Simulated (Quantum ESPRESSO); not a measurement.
# Carriers in CaS (Oldhamite), part 3 of 5

Aim: where do the bands of CaS (Oldhamite) have their extrema, how heavy are electrons and holes, and what Seebeck coefficient follows?

Quantum ESPRESSO 7.5; DFT PBE, scalar-relativistic, plane waves, GBRV ultrasoft pseudopotentials.

So far, gap on the ground-state mesh (eV): step 2 (a first look on a coarse mesh) 2.35; step 3 (ground state) 2.35.

The database entry behind the starting cell differs from later determinations by our own check (0.1 to 0.3 % short, probably kX units), so it need not match the best structure at ambient conditions.

## (4) Bands over the whole zone

Transport needs the bands over the whole zone. They are solved at fixed density on 20×20×20 points, with empty bands.

nscf.in reads:

```
&CONTROL
  verbosity = 'high'
  calculation = 'nscf'
  prefix      = 'x'
  outdir      = './tmp'
  pseudo_dir  = './pseudo'
/
&SYSTEM
  nbnd = 16
  ibrav       = 0
  nat         = 2
  ntyp        = 2
  ecutwfc     = 40.0
  ecutrho     = 240.0
  occupations = 'fixed'
/
&ELECTRONS
  diago_full_acc = .true.
  diago_thr_init = 1.0d-9
  conv_thr         = 1.0d-12
  mixing_beta      = 0.7
  electron_maxstep = 100
/
ATOMIC_SPECIES
 Ca     40.0780  Ca.upf
 S      32.0600  S.upf
CELL_PARAMETERS angstrom
     0.000000000    2.843000000    2.843000000
     2.843000000    0.000000000    2.843000000
     2.843000000    2.843000000    0.000000000
ATOMIC_POSITIONS crystal
 Ca     0.000000000   0.000000000   0.000000000
 S      0.500000000   0.500000000   0.500000000
K_POINTS automatic
 20 20 20 0 0 0
```

On the command line:

```console
OMP_NUM_THREADS=1 mpirun -n 4 pw.x -nk 4 -in nscf.in > nscf.out
```

Output:

```text
[banner, memory and clock lines left out]
Program PWSCF v.7.5

     Atomic positions and unit cell read from directory:
     ./tmp/x.save/

     Message from routine setup:
     using ibrav=0 with symmetry is DISCOURAGED, use correct ibrav instead

     G-vector sticks info

     bravais-lattice index     =            0
     lattice parameter (alat)  =       7.5979  a.u.
     unit-cell volume          =     310.1396 (a.u.)^3
     number of atoms/cell      =            2
     number of atomic types    =            2
     number of electrons       =        16.00
     number of Kohn-Sham states=           16
     kinetic-energy cutoff     =      40.0000  Ry
     charge density cutoff     =     240.0000  Ry
     Exchange-correlation=  SLA  PW   PBX  PBC
                           (   1   4   3   4   0   0   0)

     celldm(1)=   7.597850  celldm(2)=   0.000000  celldm(3)=   0.000000
     celldm(4)=   0.000000  celldm(5)=   0.000000  celldm(6)=   0.000000

     crystal axes: (cart. coord. in units of alat)
               a(1) = (   0.000000   0.707107   0.707107 )
               a(2) = (   0.707107   0.000000   0.707107 )
               a(3) = (   0.707107   0.707107   0.000000 )

     reciprocal axes: (cart. coord. in units 2 pi/alat)
               b(1) = ( -0.707107  0.707107  0.707107 )
               b(2) = (  0.707107 -0.707107  0.707107 )
               b(3) = (  0.707107  0.707107 -0.707107 )

     PseudoPot. # 1 for Ca read from file:
     ./pseudo/Ca.upf
     Pseudo is Ultrasoft + core correction, Zval = 10.0
     Using radial grid of  845 points,  6 beta functions with:
                l(1) =   0
                l(2) =   0
                l(3) =   1
                l(4) =   1
                l(5) =   2
                l(6) =   2
     Q(r) pseudized with  8 coefficients,  rinner =    1.500   1.500   1.500
                                                       1.500   1.500

     PseudoPot. # 2 for S  read from file:
     ./pseudo/S.upf
     Pseudo is Ultrasoft + core correction, Zval =  6.0
     Using radial grid of  907 points,  6 beta functions with:
                l(1) =   0
                l(2) =   0
                l(3) =   1
                l(4) =   1
                l(5) =   2
                l(6) =   2
     Q(r) pseudized with  8 coefficients,  rinner =    1.300   1.300   1.300
                                                       1.300   1.300

     atomic species   valence    mass     pseudopotential
     Ca               10.00    40.07800     Ca( 1.00)
     S                 6.00    32.06000     S ( 1.00)

     48 Sym. Ops., with inversion, found

   Cartesian axes

     site n.     atom                  positions (alat units)
         1        Ca     tau(   1) = (   0.0000000   0.0000000   0.0000000  )
         2        S      tau(   2) = (   0.7071068   0.7071068   0.7071068  )

   Crystallographic axes

     site n.     atom                  positions (cryst. coord.)
         1        Ca     tau(   1) = (  0.0000000  0.0000000  0.0000000  )
         2        S      tau(   2) = (  0.5000000  0.5000000  0.5000000  )

     number of k points=   256
                       cart. coord. in units 2pi/alat
        k(    1) = (   0.0000000   0.0000000   0.0000000), wk =   0.0002500
        k(    2) = (   0.0353553   0.0353553  -0.0353553), wk =   0.0020000
        k(    3) = (   0.0707107   0.0707107  -0.0707107), wk =   0.0020000
        k(    4) = (   0.1060660   0.1060660  -0.1060660), wk =   0.0020000
        k(    5) = (   0.1414214   0.1414214  -0.1414214), wk =   0.0020000
        k(    6) = (   0.1767767   0.1767767  -0.1767767), wk =   0.0020000
        [...]

                       cryst. coord.
        k(    1) = (   0.0000000   0.0000000   0.0000000), wk =   0.0002500
        k(    2) = (  -0.0000000  -0.0000000   0.0500000), wk =   0.0020000
        k(    3) = (  -0.0000000  -0.0000000   0.1000000), wk =   0.0020000
        k(    4) = (   0.0000000   0.0000000   0.1500000), wk =   0.0020000
        k(    5) = (  -0.0000000  -0.0000000   0.2000000), wk =   0.0020000
        k(    6) = (   0.0000000   0.0000000   0.2500000), wk =   0.0020000
        [...]

     Dense  grid:    19579 G-vectors     FFT dimensions: (  40,  40,  40)

     Smooth grid:    10657 G-vectors     FFT dimensions: (  32,  32,  32)

     Dynamical RAM for                 wfc:       0.32 MB

     Dynamical RAM for     wfc (w. buffer):       0.32 MB

     Dynamical RAM for           str. fact:       0.60 MB

     Dynamical RAM for           local pot:       0.00 MB

     Dynamical RAM for          nlocal pot:       0.73 MB

     Dynamical RAM for                qrad:       2.49 MB

     Dynamical RAM for          rho,v,vnew:       2.36 MB

     Dynamical RAM for           G-vectors:       1.20 MB

     Dynamical RAM for          h,s,v(r/c):       0.05 MB

     Dynamical RAM for          <psi|beta>:       0.01 MB

     Dynamical RAM for                 psi:       0.65 MB

     Dynamical RAM for                hpsi:       0.65 MB

     Dynamical RAM for                spsi:       0.65 MB

     Dynamical RAM for      wfcinit/wfcrot:       0.65 MB

     Dynamical RAM for           addusdens:      14.19 MB

     Check: negative core charge=   -0.000001

     The potential is recalculated from file :
     ./tmp/x.save/charge-density

     Starting wfcs are   14 randomized atomic wfcs +    2 random wfcs

     Band Structure Calculation
     Davidson diagonalization with overlap

     Computing kpt #:     1  of    64 on this pool

     Computing kpt #:     2  of    64 on this pool

     Computing kpt #:     3  of    64 on this pool

     Computing kpt #:     4  of    64 on this pool

     Computing kpt #:     5  of    64 on this pool

     Computing kpt #:     6  of    64 on this pool

     Computing kpt #:     7  of    64 on this pool

     Computing kpt #:     8  of    64 on this pool

     Computing kpt #:     9  of    64 on this pool

     Computing kpt #:    10  of    64 on this pool

     Computing kpt #:    11  of    64 on this pool

     Computing kpt #:    12  of    64 on this pool

     Computing kpt #:    13  of    64 on this pool
     c_bands:  1 eigenvalues not converged

     Computing kpt #:    14  of    64 on this pool

     Computing kpt #:    15  of    64 on this pool

     Computing kpt #:    16  of    64 on this pool

[...]
Computing kpt #:    57  of    64 on this pool

     Computing kpt #:    58  of    64 on this pool

     Computing kpt #:    59  of    64 on this pool

     Computing kpt #:    60  of    64 on this pool

     Computing kpt #:    61  of    64 on this pool

     Computing kpt #:    62  of    64 on this pool

     Computing kpt #:    63  of    64 on this pool

     Computing kpt #:    64  of    64 on this pool

     ethr =  1.00E-09,  avg # of iterations = 35.1

     End of band structure calculation

          k = 0.0000 0.0000 0.0000 (  1363 PWs)   bands (ev):

   -33.1253 -14.1007 -14.1007 -14.1007  -5.2568   6.0777   6.0777   6.0777
    10.2439  10.2439  10.2439  10.2610  10.8372  10.8372  16.9422  19.1280

          k = 0.0354 0.0354-0.0354 (  1345 PWs)   bands (ev):

   -33.1250 -14.1049 -14.1010 -14.1010  -5.2389   5.9531   6.0376   6.0376
    10.2433  10.2832  10.2832  10.4017  10.9048  10.9048  16.9898  19.0590

          k = 0.0707 0.0707-0.0707 (  1327 PWs)   bands (ev):

   -33.1242 -14.1174 -14.1019 -14.1019  -5.1865   5.6269   5.9269   5.9269
    10.2401  10.3943  10.3943  10.7814  11.1029  11.1029  17.0716  18.9011

          k = 0.1061 0.1061-0.1061 (  1327 PWs)   bands (ev):

   -33.1229 -14.1366 -14.1034 -14.1034  -5.1035   5.1896   5.7685   5.7685
    10.2495  10.5651  10.5651  11.2995  11.4149  11.4149  17.0189  18.5693

     [... levels at further points cut ...]
          k =-0.7071 0.3536 0.0000 (  1316 PWs)   bands (ev):

   -33.1100 -14.1873 -14.1873 -14.1601  -4.5122   4.2908   4.2908   4.5243
    10.9090  10.9090  12.0870  12.5206  12.8893  15.4296  16.1817  16.3308

     highest occupied, lowest unoccupied level (ev):     6.0777    8.4324

     XML data file, pseudopotentials, collected wavefunctions
```

Wall time 10 s (4 MPI ranks of Arm Neoverse V2, shared host); peak memory 0.08 GiB.

Numbers from this step:

| Property | Result |
| --- | --- |
| gap on the band mesh | 2.355 eV |

## (5) Bands along a path

Eigenvalues along a path through the zone show the dispersion between the points of the mesh.

A path through the symmetry points, for the eye.

bands.in, as its differences from nscf.in of step 4:

```diff
@@ -2,3 +2,3 @@
   verbosity = 'high'
-  calculation = 'nscf'
+  calculation = 'bands'
   prefix      = 'x'
@@ -33,3 +33,12 @@
  S      0.500000000   0.500000000   0.500000000
-K_POINTS automatic
- 20 20 20 0 0 0
+K_POINTS crystal
+ 50
+   0.000000000  0.000000000  0.000000000 1
+   0.062500000  0.000000000  0.062500000 1
+   0.125000000  0.000000000  0.125000000 1
+   0.187500000  0.000000000  0.187500000 1
+   0.250000000  0.000000000  0.250000000 1
+   0.312500000  0.000000000  0.312500000 1
+   0.375000000  0.000000000  0.375000000 1
+   0.437500000  0.000000000  0.437500000 1
+      [... 42 more points cut here ...]
```

On the command line:

```console
OMP_NUM_THREADS=1 mpirun -n 4 pw.x -nk 4 -in bands.in > bands.out
```

Output:

```text
[banner, memory and clock lines left out]
Program PWSCF v.7.5

     Atomic positions and unit cell read from directory:
     ./tmp/x.save/

     Message from routine setup:
     using ibrav=0 with symmetry is DISCOURAGED, use correct ibrav instead

     G-vector sticks info

     bravais-lattice index     =            0
     lattice parameter (alat)  =       7.5979  a.u.
     unit-cell volume          =     310.1396 (a.u.)^3
     number of atoms/cell      =            2
     number of atomic types    =            2
     number of electrons       =        16.00
     number of Kohn-Sham states=           16
     kinetic-energy cutoff     =      40.0000  Ry
     charge density cutoff     =     240.0000  Ry
     Exchange-correlation=  SLA  PW   PBX  PBC
                           (   1   4   3   4   0   0   0)

     celldm(1)=   7.597850  celldm(2)=   0.000000  celldm(3)=   0.000000
     celldm(4)=   0.000000  celldm(5)=   0.000000  celldm(6)=   0.000000

     crystal axes: (cart. coord. in units of alat)
               a(1) = (   0.000000   0.707107   0.707107 )
               a(2) = (   0.707107   0.000000   0.707107 )
               a(3) = (   0.707107   0.707107   0.000000 )

     reciprocal axes: (cart. coord. in units 2 pi/alat)
               b(1) = ( -0.707107  0.707107  0.707107 )
               b(2) = (  0.707107 -0.707107  0.707107 )
               b(3) = (  0.707107  0.707107 -0.707107 )

     PseudoPot. # 1 for Ca read from file:
     ./pseudo/Ca.upf
     Pseudo is Ultrasoft + core correction, Zval = 10.0
     Using radial grid of  845 points,  6 beta functions with:
                l(1) =   0
                l(2) =   0
                l(3) =   1
                l(4) =   1
                l(5) =   2
                l(6) =   2
     Q(r) pseudized with  8 coefficients,  rinner =    1.500   1.500   1.500
                                                       1.500   1.500

     PseudoPot. # 2 for S  read from file:
     ./pseudo/S.upf
     Pseudo is Ultrasoft + core correction, Zval =  6.0
     Using radial grid of  907 points,  6 beta functions with:
                l(1) =   0
                l(2) =   0
                l(3) =   1
                l(4) =   1
                l(5) =   2
                l(6) =   2
     Q(r) pseudized with  8 coefficients,  rinner =    1.300   1.300   1.300
                                                       1.300   1.300

     atomic species   valence    mass     pseudopotential
     Ca               10.00    40.07800     Ca( 1.00)
     S                 6.00    32.06000     S ( 1.00)

     48 Sym. Ops., with inversion, found

   Cartesian axes

     site n.     atom                  positions (alat units)
         1        Ca     tau(   1) = (   0.0000000   0.0000000   0.0000000  )
         2        S      tau(   2) = (   0.7071068   0.7071068   0.7071068  )

   Crystallographic axes

     site n.     atom                  positions (cryst. coord.)
         1        Ca     tau(   1) = (  0.0000000  0.0000000  0.0000000  )
         2        S      tau(   2) = (  0.5000000  0.5000000  0.5000000  )

     number of k points=    50
                       cart. coord. in units 2pi/alat
        k(    1) = (   0.0000000   0.0000000   0.0000000), wk =   0.0400000
        k(    2) = (   0.0000000   0.0883883   0.0000000), wk =   0.0400000
        k(    3) = (   0.0000000   0.1767767   0.0000000), wk =   0.0400000
        k(    4) = (  -0.0000000   0.2651650   0.0000000), wk =   0.0400000
        k(    5) = (   0.0000000   0.3535534   0.0000000), wk =   0.0400000
        k(    6) = (   0.0000000   0.4419417  -0.0000000), wk =   0.0400000
        [...]

                       cryst. coord.
        k(    1) = (   0.0000000   0.0000000   0.0000000), wk =   0.0400000
        k(    2) = (   0.0625000   0.0000000   0.0625000), wk =   0.0400000
        k(    3) = (   0.1250000   0.0000000   0.1250000), wk =   0.0400000
        k(    4) = (   0.1875000   0.0000000   0.1875000), wk =   0.0400000
        k(    5) = (   0.2500000   0.0000000   0.2500000), wk =   0.0400000
        k(    6) = (   0.3125000   0.0000000   0.3125000), wk =   0.0400000
        [...]

     Dense  grid:    19579 G-vectors     FFT dimensions: (  40,  40,  40)

     Smooth grid:    10657 G-vectors     FFT dimensions: (  32,  32,  32)

     Dynamical RAM for                 wfc:       0.32 MB

     Dynamical RAM for     wfc (w. buffer):       0.32 MB

     Dynamical RAM for           str. fact:       0.60 MB

     Dynamical RAM for           local pot:       0.00 MB

     Dynamical RAM for          nlocal pot:       0.73 MB

     Dynamical RAM for                qrad:       2.49 MB

     Dynamical RAM for          rho,v,vnew:       2.36 MB

     Dynamical RAM for           G-vectors:       1.20 MB

     Dynamical RAM for          h,s,v(r/c):       0.05 MB

     Dynamical RAM for          <psi|beta>:       0.01 MB

     Dynamical RAM for                 psi:       0.65 MB

     Dynamical RAM for                hpsi:       0.65 MB

     Dynamical RAM for                spsi:       0.65 MB

     Dynamical RAM for      wfcinit/wfcrot:       0.65 MB

     Dynamical RAM for           addusdens:      14.19 MB

     Check: negative core charge=   -0.000001

     The potential is recalculated from file :
     ./tmp/x.save/charge-density

     Starting wfcs are   14 randomized atomic wfcs +    2 random wfcs

     Band Structure Calculation
     Davidson diagonalization with overlap

     Computing kpt #:     1  of    13 on this pool

     Computing kpt #:     2  of    13 on this pool

     Computing kpt #:     3  of    13 on this pool

     Computing kpt #:     4  of    13 on this pool

     Computing kpt #:     5  of    13 on this pool

     Computing kpt #:     6  of    13 on this pool

     Computing kpt #:     7  of    13 on this pool

     Computing kpt #:     8  of    13 on this pool

     Computing kpt #:     9  of    13 on this pool

     Computing kpt #:    10  of    13 on this pool

     Computing kpt #:    11  of    13 on this pool

     Computing kpt #:    12  of    13 on this pool

     Computing kpt #:    13  of    13 on this pool

     ethr =  1.00E-09,  avg # of iterations = 32.3

     End of band structure calculation

          k = 0.0000 0.0000 0.0000 (  1363 PWs)   bands (ev):

   -33.1253 -14.1007 -14.1007 -14.1007  -5.2568   6.0777   6.0777   6.0777
    10.2439  10.2439  10.2439  10.2610  10.8372  10.8372  16.9422  19.1280

          k = 0.0000 0.0884 0.0000 (  1323 PWs)   bands (ev):

   -33.1247 -14.1071 -14.1025 -14.1025  -5.2201   5.7910   6.0204   6.0204
    10.1442  10.3952  10.3952  10.4475  10.8658  11.1315  17.0437  18.8960

          k = 0.0000 0.1768 0.0000 (  1323 PWs)   bands (ev):

   -33.1230 -14.1247 -14.1078 -14.1078  -5.1199   5.1810   5.8770   5.8770
     9.8824  10.6929  10.8073  10.8073  10.9486  12.0644  17.2726  18.3838

          k =-0.0000 0.2652 0.0000 (  1319 PWs)   bands (ev):

   -33.1205 -14.1489 -14.1158 -14.1158  -4.9827   4.5699   5.7037   5.7037
     9.5381  10.9638  11.0764  11.3805  11.3805  13.2953  17.4977  17.5020

     [... levels at further points cut ...]
          k = 0.0000 0.7071 0.0000 (  1298 PWs)   bands (ev):

   -33.1101 -14.2248 -14.1499 -14.1499  -4.6289   3.7935   5.2688   5.2688
     8.4324  11.6848  12.1226  12.8730  12.8807  12.8807  16.4687  17.9172

     XML data file, pseudopotentials, collected wavefunctions
```

Elapsed: 2.8 s, on 4 MPI ranks; peak memory 0.09 GiB.

The electronic bands at the labelled points (eV, zero at the Fermi or highest occupied level of the dense run; v1 is the highest filled band, c1 the lowest empty one):

```
    point     v3     v2     v1    c1    c2    c3    c4
        Γ   0.00   0.00   0.00  4.17  4.17  4.17  4.18
  halfway  -1.97  -0.53  -0.53  3.11  5.16  5.21  5.91
        X  -2.28  -0.81  -0.81  2.35  5.61  6.04  6.79
  halfway  -2.22  -1.19  -0.88  2.77  5.87  6.41  6.68
        U  -2.04  -1.87  -1.02  3.68  6.32  6.44  6.44
jump to K  -2.04  -1.87  -1.02  3.68  6.32  6.44  6.44
  halfway  -2.10  -0.90  -0.89  4.63  4.96  5.26  5.84
        Γ   0.00   0.00   0.00  4.17  4.17  4.17  4.18
  halfway  -1.83  -0.67  -0.67  4.29  4.98  4.98  6.19
        L  -3.10  -1.16  -1.16  5.22  6.08  6.21  6.21
  halfway  -2.64  -1.50  -1.17  4.99  5.31  6.45  6.77
        W  -1.79  -1.79  -1.55  4.83  4.83  6.01  6.44
  halfway  -2.16  -1.21  -1.20  3.16  5.83  6.33  6.61
        X  -2.28  -0.81  -0.81  2.35  5.61  6.04  6.79
```

The electronic bands as a text plot (rows in eV, shown from -3.1 to 4.8 only):

```
    4.6 |+ ++              +    ++++++++   + +++
    4.3 |++                      ++++++++++++              +
    3.9 | +++                                               +
    3.6 |    +            +
    3.3 |                +                                   +
    3.0 |     ++        +                                     +
    2.6 |       +++    +                                       +
    2.3 |          ++++                                         +
    2.0 |
    1.6 |
    1.3 |
    1.0 |
    0.7 |
    0.3 |
    0.0 |**                          ****
   -0.3 | ****                     ***  ****
   -0.6 |     *******            **      ** *
   -1.0 |  **        ************  **        ****             ***
   -1.3 |              **     **           *     *********  **
   -1.6 |    *           *  **   **                   *******
   -2.0 |     **         ***    *           *            * **
   -2.3 |       *********  *  **             **        **    ****
   -2.6 |                   **                 *      *
   -2.9 |                                       ******
         Γ           X  U|K            Γ         L        W     X
```

On this path the gap is indirect, 2.35 eV, with the valence top at Γ and the conduction bottom at X. The least direct gap is 3.16 eV.

(Continued in part 4 of 5.)

[Launcher and loader lines and one remark on files are left out of these logs.]

[Logs are printed without paths, hosts, clocks, repeated set-up lines and the standing remarks that a program may print on its own settings, such as how far it seeks lower states.]

[Hosts, paths, dates, database ids (printed as entryN), source tags and the programs' standing remarks are cut or masked in the printed files.]
